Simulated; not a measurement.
## V_Mg-V_O in MgO (Fm-3m), charge −1

How does the lattice of MgO (Fm-3m) respond to V_Mg-V_O at charge −1, and which states lie at the filling edge? The model is a cell of 54 host atoms with 1 Mg and 1 O taken out.

Calculated with an electronic-structure code; plane-wave PAW DFT, r2SCAN and PBEsol; relaxation and single points of a defect supercell at fixed charge in a uniform background.

## (1) Set-up

The cell holds 52 atoms: 26 Mg and 26 O. Cell: a = 8.919 Å, b = 8.919 Å, c = 8.919 Å, α = 60.0°, β = 60.0°, γ = 60.0°. It derives from MgO (space group Fm-3m). Nearest the centre at fractional (0.583, 0.583, 0.417): O31 at 2.35 Å, O43 at 2.35 Å, Mg34 at 2.35 Å, Mg32 at 2.35 Å, Mg46 at 2.35 Å, Mg44 at 2.35 Å, O33 at 2.35 Å, O45 at 2.35 Å. The cell carries charge −1.

Known beforehand: the electronic dielectric constant, 3.23, and the static one, 10.09, from a response run on this crystal (DFPT, PBEsol) at that run's own cell.

The cell's shortest repeat is 8.9 Å.

Spin is on, and the cell's moment is fixed at 1 μB.

## (2) Relaxing the atoms, r2SCAN

Random displacements of about 0.05 Å break the site symmetry at the start, so that the relaxation can reach a distorted minimum if there is one. Forces are taken at one point at (¼, ¼, ¼). The cell holds 1 electron more than the neutral one, with a uniform background that keeps it neutral on the whole. The electron count is odd, so at least one spin is unpaired; this run locks the moment at 1 μB.

qm1_M1.relax/input.yaml

```yaml
crystal:
  lattice:
    - [0.0, 6.30659265, 6.30659265]
    - [6.30659265, 0.0, 6.30659265]
    - [6.30659265, 6.30659265, 0.0]
  atoms:
    - { symbol: Mg, position: [0.0, 0.0, 0.0] }
    - { symbol: O, position: [0.16666667, 0.16666667, 0.16666667] }
    - { symbol: Mg, position: [0.0, 0.0, 0.33333333] }
    - { symbol: O, position: [0.16666667, 0.16666667, 0.5] }
    - { symbol: Mg, position: [0.0, 0.0, 0.66666667] }
    - { symbol: O, position: [0.16666667, 0.16666667, 0.83333333] }
    - { symbol: Mg, position: [0.0, 0.33333333, 0.0] }
    - { symbol: O, position: [0.16666667, 0.5, 0.16666667] }
    - { symbol: Mg, position: [0.0, 0.33333333, 0.33333333] }
    - { symbol: O, position: [0.16666667, 0.5, 0.5] }
    - { symbol: Mg, position: [0.0, 0.33333333, 0.66666667] }
    - { symbol: O, position: [0.16666667, 0.5, 0.83333333] }
    - { symbol: Mg, position: [0.0, 0.66666667, 0.0] }
    - { symbol: O, position: [0.16666667, 0.83333333, 0.16666667] }
    - { symbol: Mg, position: [0.0, 0.66666667, 0.33333333] }
    - { symbol: O, position: [0.16666667, 0.83333333, 0.5] }
    - { symbol: Mg, position: [0.0, 0.66666667, 0.66666667] }
    - { symbol: O, position: [0.16666667, 0.83333333, 0.83333333] }
    - { symbol: Mg, position: [0.33333333, 0.0, 0.0] }
    - { symbol: O, position: [0.5, 0.16666667, 0.16666667] }
    - { symbol: Mg, position: [0.33333333, 0.0, 0.33333333] }
    - { symbol: O, position: [0.5, 0.16666667, 0.5] }
    - { symbol: Mg, position: [0.33333333, 0.0, 0.66666667] }
    - { symbol: O, position: [0.5, 0.16666667, 0.83333333] }
    - { symbol: Mg, position: [0.33333333, 0.33333333, 0.0] }
    - { symbol: O, position: [0.5, 0.5, 0.16666667] }
    - { symbol: Mg, position: [0.33333333, 0.33333333, 0.33333333] }
    - { symbol: Mg, position: [0.33333333, 0.33333333, 0.66666667] }
    - { symbol: O, position: [0.5, 0.5, 0.83333333] }
    - { symbol: Mg, position: [0.33333333, 0.66666667, 0.0] }
    - { symbol: O, position: [0.5, 0.83333333, 0.16666667] }
    - { symbol: Mg, position: [0.33333333, 0.66666667, 0.33333333] }
    - { symbol: O, position: [0.5, 0.83333333, 0.5] }
    - { symbol: Mg, position: [0.33333333, 0.66666667, 0.66666667] }
    - { symbol: O, position: [0.5, 0.83333333, 0.83333333] }
    - { symbol: Mg, position: [0.66666667, 0.0, 0.0] }
    - { symbol: O, position: [0.83333333, 0.16666667, 0.16666667] }
    - { symbol: Mg, position: [0.66666667, 0.0, 0.33333333] }
    - { symbol: O, position: [0.83333333, 0.16666667, 0.5] }
    - { symbol: Mg, position: [0.66666667, 0.0, 0.66666667] }
    - { symbol: O, position: [0.83333333, 0.16666667, 0.83333333] }
    - { symbol: Mg, position: [0.66666667, 0.33333333, 0.0] }
    - { symbol: O, position: [0.83333333, 0.5, 0.16666667] }
    - { symbol: Mg, position: [0.66666667, 0.33333333, 0.33333333] }
    - { symbol: O, position: [0.83333333, 0.5, 0.5] }
    - { symbol: Mg, position: [0.66666667, 0.33333333, 0.66666667] }
    - { symbol: O, position: [0.83333333, 0.5, 0.83333333] }
    - { symbol: Mg, position: [0.66666667, 0.66666667, 0.0] }
    - { symbol: O, position: [0.83333333, 0.83333333, 0.16666667] }
    - { symbol: O, position: [0.83333333, 0.83333333, 0.5] }
    - { symbol: Mg, position: [0.66666667, 0.66666667, 0.66666667] }
    - { symbol: O, position: [0.83333333, 0.83333333, 0.83333333] }
  host:
    repeats: [3, 3, 3]
    atoms:
      - { symbol: Mg, position: [0.0, 0.0, 0.0] }
      - { symbol: O, position: [0.5, 0.5, 0.5] }
total_charge: -1
basis:
  ecutwfc: 500
  xc_grid: 2
hamiltonian:
  xc: r2scan
kpoints:
  mp_grid: { grid: [1, 1, 1], shift: [0.25, 0.25, 0.25] }
magnetization:
  spin_polarized: true
  initial_magnetization: 1
  spin_locking: { lock_magnetization: hard }
scf:
  occupations: { method: fixed }
  max_iter: 80
output:
  forces: true
  charged_corrections:
    epsilon: 3.23
    static_epsilon: 10.09
    defect_position: [0.583333, 0.583333, 0.416667]
relax:
  f_tol: 0.02
  max_steps: 80
  random_displacement: { amplitude: 0.05, seed: 3367 }
checkpoint:
  write: "../qm1_M1.relax.run"
  compress: false
  write_wavefunctions: true
  write_every: 100000
```

Started as:

```
> dft run input.yaml --threads 4 --pin off --max-ram 7536MiB --backend cpu --events-out ev --progress --plain --runs-dir out
```

Numbers of over 12 decimals in the logs are rounded to 6 here.

What it wrote:

```text
[... repeated set-up lines and file paths are left out, and long positions are rounded to six places ...]
Warning: This run holds its total moment fixed (magnetization.spin_locking.lock_magnetization: hard) and mixes its density by anderson or broyden (scf.mixing.algorithm, typed or taken by auto). [...]
Engine: dft, aarch64-unknown-linux-gnu
Pseudopotentials: kind: paw
Pseudopotential: Mg, paw, valence charge 10, recommended cutoff 500 eV (meta_gga), Mg.paw
Pseudopotential: O, paw, valence charge 6, recommended cutoff 500 eV (meta_gga), O.paw
Functional definition: r2SCAN
  parameter k0 = 0.174
  parameter k1 = 0.065
  parameter a1 = 4.9479
  exchange = r2scan_x(k0 = k0, k1 = k1, a1 = a1)
  correlation = r2scan_c
Crystal: 52 atoms, lattice volume = 501.666 Å³
Basis set: ecut = 500 eV, 12675 PW (Γ), exchange–correlation on 144×144×144 points (8 copies of the dense FFT grid, shifted against one another)
Bands: 261, of which v1, the nominal top of the filled ones, is band 209 counted from 1 (208 counted from 0)
Symmetry: 1 space group operations
k-points: 1
Non-local potential: Mg, projectors of the file, l = 0: 3, l = 1: 2, l = 2: 1
Non-local potential: O, projectors of the file, l = 0: 2, l = 1: 2, l = 2: 1
PAW form: soft (Blöchl's): semilocal exchange-correlation on the pseudo side does not see the compensation charge
PAW frozen core: Mg, regenerated for the run's functional (the file was generated under x = pbe(κ = 0.804, μ = 0.219515), c = pbe(β = 0.066725))
PAW frozen core: O, regenerated for the run's functional (the file was generated under x = pbe(κ = 0.804, μ = 0.219515), c = pbe(β = 0.066725))
PAW one-centre angular grid: Mg, 302 points (default); XC on 224 Gauss nodes
PAW one-centre angular grid: O, 302 points (default); XC on 160 Gauss nodes
Initial density: superposition of atomic densities (chi_scale 0.1, normalization cell, long waves kept (reshape's long-wave potential 0.29 eV rms))
Starting moments: Σ|m| = 1 μB on 52 of 52 sites
Initial wavefunctions: pseudopotential atomic-orbital guess
Functional: x = r2scan, c = r2scan; τ floored in thin density (d = 2e-4 eV/Å³)
SCF iter   1: F=—  HF=-64929.754554 eV  |F-HF|=—  |Δ(HF+E_count)|=         —  Δρ=3.87e-2 (↑3.52e-2 ↓3.87e-2)  dr2=1.44e1  dr2_τ=4.91e-1  dr2_m=8.89e-2  M=1.000 μB ∫|m|=1.049 μB  β_m=1.20  ethr=3.10e-3  ⟨swp⟩=5.0  Hψ=1504  notcnv=0  defer=100
preconditioner: auto → Resta (q_TF=auto, 2.646 Å⁻¹)  ε∞=3.0  [insulator: Δε(μ)=1.440 eV  Ē_g=16.782 eV  n_scr=168 (ndim 8)  ℏωp=24.0 eV  f_vac=0.003  ε∞_Penn≈3.0]
spin=Collinear: Resta preconditioning applied to the charge; magnetization (m = ρ↑ − ρ↓) channel mixes plain (no charge-response kernel on spin).
SCF iter   2: F=—  HF=-64935.808744 eV  |F-HF|=—  |Δ(HF+E_count)|=    6.05e0  Δρ=2.62e-2 (↑2.62e-2 ↓2.56e-2)  dr2=7.66e0  dr2_τ=9.33e-2  dr2_m=1.84e-3  M=1.000 μB ∫|m|=1.116 μB  β_m=1.20  ethr=3.10e-3  ⟨swp⟩=3.5  Hψ=854  notcnv=0  defer=100  κ⁻¹=1.0e0(r=1)
SCF iter   3: F=—  HF=-64938.561075 eV  |F-HF|=—  |Δ(HF+E_count)|=    2.75e0  Δρ=9.93e-3 (↑9.18e-3 ↓9.93e-3)  dr2=1.12e0  dr2_τ=5.39e-2  dr2_m=5.75e-3  M=1.000 μB ∫|m|=1.088 μB  β_m=1.20  ethr=1.84e-3  ⟨swp⟩=2.0  Hψ=847  notcnv=0  defer=99  κ⁻¹=1.4e-1(r=2)
SCF iter   4: F=—  HF=-64939.421794 eV  |F-HF|=—  |Δ(HF+E_count)|=   8.61e-1  Δρ=4.10e-3 (↑3.90e-3 ↓4.10e-3)  dr2=1.28e-1  dr2_τ=3.25e-3  dr2_m=1.01e-3  M=1.000 μB ∫|m|=1.078 μB  β_m=1.20  ethr=2.68e-4  ⟨swp⟩=3.5  Hψ=801  notcnv=0  defer=101  κ⁻¹=1.2e-2(r=3)
SCF iter   5: F=—  HF=-64939.455944 eV  |F-HF|=—  |Δ(HF+E_count)|=   3.41e-2  Δρ=1.95e-3 (↑1.95e-3 ↓1.76e-3)  dr2=3.10e-2  dr2_τ=5.72e-4  dr2_m=5.11e-4  M=1.000 μB ∫|m|=1.074 μB  β_m=1.20  ethr=3.06e-5  ⟨swp⟩=2.5  Hψ=848  notcnv=0  defer=101  κ⁻¹=4.5e-3(r=4)
SCF iter   6: F=—  HF=-64939.472715 eV  |F-HF|=—  |Δ(HF+E_count)|=   1.68e-2  Δρ=5.24e-4 (↑4.89e-4 ↓5.24e-4)  dr2=2.30e-3  dr2_τ=7.11e-5  dr2_m=3.80e-5  M=1.000 μB ∫|m|=1.073 μB  β_m=1.20  ethr=7.44e-6  ⟨swp⟩=2.5  Hψ=847  notcnv=0  defer=101  κ⁻¹=4.4e-4(r=5)
SCF iter   7: F=—  HF=-64939.476705 eV  |F-HF|=—  |Δ(HF+E_count)|=   3.99e-3  Δρ=3.17e-4 (↑3.17e-4 ↓3.12e-4)  dr2=6.77e-4  dr2_τ=2.92e-5  dr2_m=5.05e-6  M=1.000 μB ∫|m|=1.074 μB  β_m=1.20  ethr=5.51e-7  ⟨swp⟩=2.0  Hψ=683  notcnv=0  defer=101  κ⁻¹=7.7e-5(r=6)
SCF iter   8: F=—  HF=-64939.478291 eV  |F-HF|=—  |Δ(HF+E_count)|=   1.59e-3  Δρ=1.36e-4 (↑1.36e-4 ↓1.34e-4)  dr2=1.42e-4  dr2_τ=5.61e-6  dr2_m=8.92e-7  M=1.000 μB ∫|m|=1.074 μB  β_m=1.20  ethr=1.62e-7  ⟨swp⟩=2.0  Hψ=846  notcnv=0  defer=101  κ⁻¹=1.1e-5(r=7)
SCF iter   9: F=—  HF=-64939.478555 eV  |F-HF|=—  |Δ(HF+E_count)|=   2.64e-4  Δρ=3.30e-5 (↑3.03e-5 ↓3.30e-5)  dr2=1.36e-5  dr2_τ=2.84e-7  dr2_m=2.58e-7  M=1.000 μB ∫|m|=1.074 μB  β_m=1.20  ethr=3.41e-8  ⟨swp⟩=2.5  Hψ=845  notcnv=0  defer=101  κ⁻¹=2.3e-6(r=8)
SCF iter  10: F=—  HF=-64939.478565 eV  |F-HF|=—  |Δ(HF+E_count)|=   9.72e-6  Δρ=1.97e-5 (↑1.97e-5 ↓1.96e-5)  dr2=3.83e-6  dr2_τ=1.07e-7  dr2_m=2.76e-8  M=1.000 μB ∫|m|=1.074 μB  β_m=1.20  ethr=2.40e-9  ⟨swp⟩=3.5  Hψ=1366  notcnv=0  κ⁻¹=3.1e-7(r=8)
SCF iter  11: F=-64939.478572 eV  HF=-64939.478571 eV  |F-HF|=1.05e-6  |Δ(HF+E_count)|=   6.28e-6  Δρ=9.97e-6 (↑9.96e-6 ↓9.97e-6)  dr2=9.13e-7  dr2_τ=3.11e-8  dr2_m=1.59e-8  M=1.000 μB ∫|m|=1.074 μB  ethr=9.20e-10  ⟨swp⟩=3.5  Hψ=1105  notcnv=0
SCF 1 converged in 11 iterations: F = -64939.478572 eV  dr2 = 9.13e-7
  greatest PAW one-centre occupation: 1.000 electrons in one spin orbital (limit 2), on the Mg atom at site 27 (counted from 0), in its partial waves of l = 0
relax step   1: F+E_penalty+E_count = -64939.47857230 eV  Δ(F+E_penalty+E_count) = +0.000e0 eV  max|allowed force component| = 1.910e0 eV/Å  Δτ_max = 0.0000 Å  (11 SCF iters, dr2 threshold 1.00e-5 eV, accepted)
[... the SCF cycles and remarks between the steps are left out from here to the last step ...]
relax step   2: F+E_penalty+E_count = -64941.22017637 eV  Δ(F+E_penalty+E_count) = -1.742e0 eV  max|allowed force component| = 8.336e-1 eV/Å  Δτ_max = 0.1206 Å  (8 SCF iters, dr2 threshold 1.00e-4 eV, accepted)
relax step   3: F+E_penalty+E_count = -64941.62106163 eV  Δ(F+E_penalty+E_count) = -4.009e-1 eV  max|allowed force component| = 4.479e-2 eV/Å  Δτ_max = 0.0606 Å  (8 SCF iters, dr2 threshold 4.34e-5 eV, accepted)
SCF iter   1: F=—  HF=-64941.621217 eV  |F-HF|=—  |Δ(HF+E_count)|=         —  Δρ=1.78e-4 (↑1.64e-4 ↓1.78e-4)  dr2=2.94e-4  dr2_τ=7.43e-4  dr2_m=1.23e-6  M=1.000 μB ∫|m|=1.065 μB  β_m=1.20  ethr=9.12e-7  ⟨swp⟩=5.0  Hψ=930  notcnv=0  defer=101
SCF iter   2: F=—  HF=-64941.621246 eV  |F-HF|=—  |Δ(HF+E_count)|=   2.85e-5  Δρ=1.25e-4 (↑1.25e-4 ↓1.22e-4)  dr2=1.56e-4  dr2_τ=3.55e-6  dr2_m=4.58e-8  M=1.000 μB ∫|m|=1.065 μB  β_m=1.20  ethr=7.04e-8  ⟨swp⟩=2.0  Hψ=869  notcnv=0  defer=101  κ⁻¹=1.0e0(r=1)
SCF iter   3: F=—  HF=-64941.621265 eV  |F-HF|=—  |Δ(HF+E_count)|=   1.97e-5  Δρ=5.93e-5 (↑5.55e-5 ↓5.93e-5)  dr2=3.57e-5  dr2_τ=8.43e-7  dr2_m=8.76e-8  M=1.000 μB ∫|m|=1.065 μB  β_m=1.20  ethr=3.74e-8  ⟨swp⟩=2.0  Hψ=817  notcnv=0  defer=96  κ⁻¹=6.3e-2(r=2)
SCF iter   4: F=—  HF=-64941.621869 eV  |F-HF|=—  |Δ(HF+E_count)|=   6.04e-4  Δρ=1.54e-5 (↑1.49e-5 ↓1.54e-5)  dr2=3.00e-6  dr2_τ=5.02e-8  dr2_m=2.34e-8  M=1.000 μB ∫|m|=1.065 μB  β_m=1.20  ethr=8.57e-9  ⟨swp⟩=2.0  Hψ=843  notcnv=0  defer=96  κ⁻¹=3.0e-3(r=3)
SCF iter   5: F=—  HF=-64941.621871 eV  |F-HF|=—  |Δ(HF+E_count)|=   1.37e-6  Δρ=8.35e-6 (↑8.35e-6 ↓6.00e-6)  dr2=5.08e-7  dr2_τ=8.92e-9  dr2_m=1.82e-8  M=1.000 μB ∫|m|=1.065 μB  β_m=1.20  ethr=7.20e-10  ⟨swp⟩=2.0  Hψ=775  notcnv=0  defer=96  κ⁻¹=6.4e-4(r=4)
SCF iter   6: F=—  HF=-64941.621871 eV  |F-HF|=—  |Δ(HF+E_count)|=   2.39e-7  Δρ=5.16e-6 (↑4.38e-6 ↓5.16e-6)  dr2=2.25e-7  dr2_τ=4.36e-9  dr2_m=1.62e-9  M=1.000 μB ∫|m|=1.065 μB  β_m=1.20  ethr=1.22e-10  ⟨swp⟩=2.0  Hψ=508  notcnv=0  defer=96  κ⁻¹=7.3e-5(r=5)
SCF iter   7: F=-64941.621871 eV  HF=-64941.621871 eV  |F-HF|=9.56e-9  |Δ(HF+E_count)|=   1.19e-7  Δρ=1.05e-6 (↑1.05e-6 ↓9.48e-7)  dr2=1.39e-8  dr2_τ=2.89e-10  dr2_m=3.22e-10  M=1.000 μB ∫|m|=1.065 μB  ethr=2.40e-11  ⟨swp⟩=3.5  Hψ=1364  notcnv=0
SCF 4 converged in 7 iterations: F = -64941.621871 eV  dr2 = 1.39e-8
relax step   4: F+E_penalty+E_count = -64941.62187100 eV  Δ(F+E_penalty+E_count) = -8.094e-4 eV  max|allowed force component| = 2.673e-3 eV/Å  Δτ_max = 0.0041 Å  (7 SCF iters, accepted)
NSCF: frozen V_eff on 1 k-points
the band table was solved once a step of the walk had ended and its energy, with any forces and stress, was formed, with the checks that follow a solve (2224 applications of the Hamiltonian). They found nothing against the state; [...]
iter 1 solved again at ethr=3.36e-12 eV; its pass at ethr=3.10e-3 eV (dr2=1.40e-8 eV) is discarded
SCF iter   1: F=—  HF=-64941.621871 eV  |F-HF|=—  |Δ(HF+E_count)|=         —  Δρ=1.05e-6 (↑1.05e-6 ↓9.46e-7)  dr2=1.38e-8  dr2_τ=2.89e-10  dr2_m=3.23e-10  M=1.000 μB ∫|m|=1.065 μB  β_m=1.20  ethr=3.36e-12  ⟨swp⟩=1.5  Hψ=1663  notcnv=0
SCF iter   2: F=-64941.621871 eV  HF=-64941.621871 eV  |F-HF|=5.54e-9  |Δ(HF+E_count)|=   5.36e-9  Δρ=7.31e-7 (↑7.11e-7 ↓7.31e-7)  dr2=8.15e-9  dr2_τ=1.39e-10  dr2_m=1.39e-11  M=1.000 μB ∫|m|=1.065 μB  ethr=3.31e-12  ⟨swp⟩=2.5  Hψ=948  notcnv=0
SCF 5 converged in 2 iterations: F = -64941.621871 eV  dr2 = 8.15e-9
NSCF: frozen V_eff on 1 k-points
the band table was solved once a step of the walk had ended and its energy, with any forces and stress, was formed, with the checks that follow a solve (1565 applications of the Hamiltonian). They found nothing against the state; [...]
SCF converged after 2 iterations
Stability not checked: this state was not tested for a lower state beside it, because the mixer in use, unlike msr1, does not test its closes by its own steps (another_mixer; see scf.mixing.algorithm and scf.lower_state_search)
Magnetization: 1.0000 μB (209.0000 up, 208.0000 down)
Absolute magnetization: 1.0643 μB (∫|ρ↑−ρ↓|, with the PAW one-centre terms)
Spin contamination: 0.0019 ħ² per cell (⟨S²⟩ above its minimum at these occupations)
Per-site moments (μB) at R_I (Å): [(2.4814707265813956e-5, 0.817597), (0.000436345, 0.863913), (0.000955415, 0.863136), [... 49 left out ...]
Free energy (F): -64941.621871 eV
Harris-Foulkes:  -64941.621871 eV  (|F-HF|=5.54e-9)
Internal energy: -64941.621871 eV  (E = F + TS)
E sigma→0 (E₀):  -64941.621871 eV
Fermi energy:    9.517184 (↑ 9.517184, ↓ 7.461848) eV
--- Per-component energies (eV) ---
  E_band       = -8298.630415
  E_kinetic    = 6688.017290
  E_local      = -43781.164344  (includes V_loc(G=0)·N_el)
  E_nonlocal   = 3709.280343
  E_hartree    = 15393.198419
  E_xc         = -2692.144302
  E_vxc        = -3885.628451  (∫ρ·V_xc dr)
  E_paw        = -11856.250312  (= ΣΔE_a)
  E_vpaw       = -2067.049606  (= ΣTr[D̂ρ^β])
  E_aug_tail   = 0.026667  (compensation charges beyond the density's cutoff)
  E_vtau       = 251.489208  (kinetic-family band-sum trace: ∫τ·v_τ [+ j·A + Jᵃ·Aᵃ] dr)
  E_ewald      = -32401.073756
  E_core_change = -1.511876  (= ΣΔE_core)
  E_smearing   = -0.000000  (= −TS)
  E_closure    = -0.000000  (closes the sum)
  E_deformation_potential = -17.769348  (in the stress; not in F)
  Σ components = -64941.621871   (vs F -64941.621871, Δ=0.00e0)
--- Forces (eV/Å), atoms counted from 1 ---
  atom   1  Mg     0.00008913     0.00036427     0.00006640
  atom   2  O      0.00048668     0.00042018    -0.00111343
  [... 23 atoms left out ...]
  atom  26  O      0.00018883     0.00078846    -0.00106363
  [... 4 atoms left out ...]
  atom  31  O      0.00092760    -0.00048453    -0.00056171
  atom  32  Mg     0.00046362    -0.00204596    -0.00063598
  atom  33  O      0.00059089    -0.00053967    -0.00272859
  atom  34  Mg     0.00132416    -0.00051696     0.00009248
  [... 8 atoms left out ...]
  atom  43  O      0.00062729     0.00155686    -0.00129416
  atom  44  Mg    -0.00267496    -0.00027674    -0.00044008
  atom  45  O     -0.00071261     0.00152656    -0.00282106
  atom  46  Mg    -0.00020692     0.00200272     0.00008969
  [... 1 atom left out ...]
  atom  48  Mg     0.00031756     0.00004974     0.00013966
  [... 4 atoms left out ...]
  max |Σ_I F_I| component: 2.24e-2 eV/Å
--- Charged-cell corrections in eV (Makov–Payne, q = -1.000 e, ε = 10.090) ---
  F (periodic)     = -64941.621871  (uncorrected; the corrections below are reported, never added to it)
  E_corr1          = +0.259377  (monopole, q²α_M/2εL)
  F Makov-Payne    = -64941.362494  (F + E_corr1; no measured alignment; for a localised charge, not one spread in a band: unchecked)
  no potential alignment in this run, which stands beside a crystal: run the host's input off dft write-host-input, and read the two finished runs by dft place-levels (neither reads a slab, a wire or a sheet, whose cell leaves a vacuum)
--- Band table (eV) ---
  k-point 0 ↑: bands = ["-67.9515", "-67.9220", "-67.9210", "-67.9180", [... 253 left out ...] "20.8631", "20.9202", "20.9662", "21.0096"]
  k-point 0 ↓: bands = ["-67.9403", "-67.9135", "-67.9125", "-67.9093", [... 253 left out ...] "20.8839", "20.9361", "20.9756", "21.0224"]
--- Relaxed structure (4 steps of the walk, 4 accepted, 0 SCFs on fresh bases) ---
  F+E_penalty+E_count = -64941.62187100 eV   max|allowed force component| = 2.673e-3 eV/Å
  atoms:
    - { symbol: Mg, position: [-0.000932, 1.296742245988653e-6, 2.7283054793897626e-5] }
    - { symbol: O, position: [0.166156, 0.167078, 0.165883] }
    [... 23 atoms left out ...]
    - { symbol: O, position: [0.499185, 0.500121, 0.167986] }
    [... 4 atoms left out ...]
    - { symbol: O, position: [0.488223, 0.842569, 0.157357] }
    - { symbol: Mg, position: [0.329889, 0.677169, 0.322765] }
    - { symbol: O, position: [0.488203, 0.842808, 0.511004] }
    - { symbol: Mg, position: [0.330017, 0.677312, 0.669076] }
    [... 8 atoms left out ...]
    - { symbol: O, position: [0.841640, 0.489157, 0.157351] }
    - { symbol: Mg, position: [0.676245, 0.330811, 0.322766] }
    - { symbol: O, position: [0.841841, 0.489157, 0.511008] }
    - { symbol: Mg, position: [0.676364, 0.330962, 0.669072] }
    [... 1 atom left out ...]
    - { symbol: Mg, position: [0.666185, 0.667103, 0.007964] }
    [... 4 atoms left out ...]
```

It took 1.7 min on 4 threads of Arm Neoverse V2, shared host; peak memory 2.4 GiB; 6.6 min of CPU time.

Step by step:

| step | energy less that of the first step (eV) | largest force component (eV/Å) |
| --- | --- | --- |
| 1 | 0.0000 | 1.9101 |
| 2 | -1.7416 | 0.8336 |
| 3 | -2.1425 | 0.0448 |
| 4 | -2.1433 | 0.0027 |

The atoms that moved most (Å, from the sites as typed, ahead of the random displacement, the mean shift of all atoms taken out):

| atom | dx | dy | dz | length |
| --- | --- | --- | --- | --- |
| O33 | 0.129 | 0.001 | -0.015 | 0.130 |
| O45 | 0.001 | 0.129 | -0.015 | 0.130 |
| O43 | -0.127 | -0.001 | -0.016 | 0.128 |
| O31 | -0.001 | -0.127 | -0.016 | 0.128 |
| O49 | 0.001 | 0.001 | 0.114 | 0.114 |
| Mg15 | 0.000 | -0.072 | -0.070 | 0.100 |
| Mg38 | -0.072 | 0.000 | -0.070 | 0.100 |
| Mg36 | 0.000 | 0.071 | -0.069 | 0.099 |

The largest force component ends at 0.0027 eV/Å, within the tolerance of 0.02 eV/Å. The energy fell by 2.14 eV, counted from the randomly displaced start.

The atoms nearest to the centre after the run:

```csv
atom,distance (Å)
Mg46,2.399
Mg34,2.405
Mg44,2.405
Mg32,2.411
O45,2.455
O43,2.458
O33,2.460
O31,2.463
```

(Continued in part 2 of 2.)

[Logs are printed without paths, hosts, clocks, repeated set-up lines and the standing remarks that a program may print on its own settings, such as how far it seeks lower states.]

[Hosts, paths, dates, database ids (printed as entryN), source tags and the programs' standing remarks are cut or masked in the printed files.]

[A defect's name tells the site on which it was built; relaxed atoms can leave that site.]

[For some hosts the program warned that the k-mesh of the response run may be too coarse for force constants and the static dielectric constant; such warnings are not shown here.]
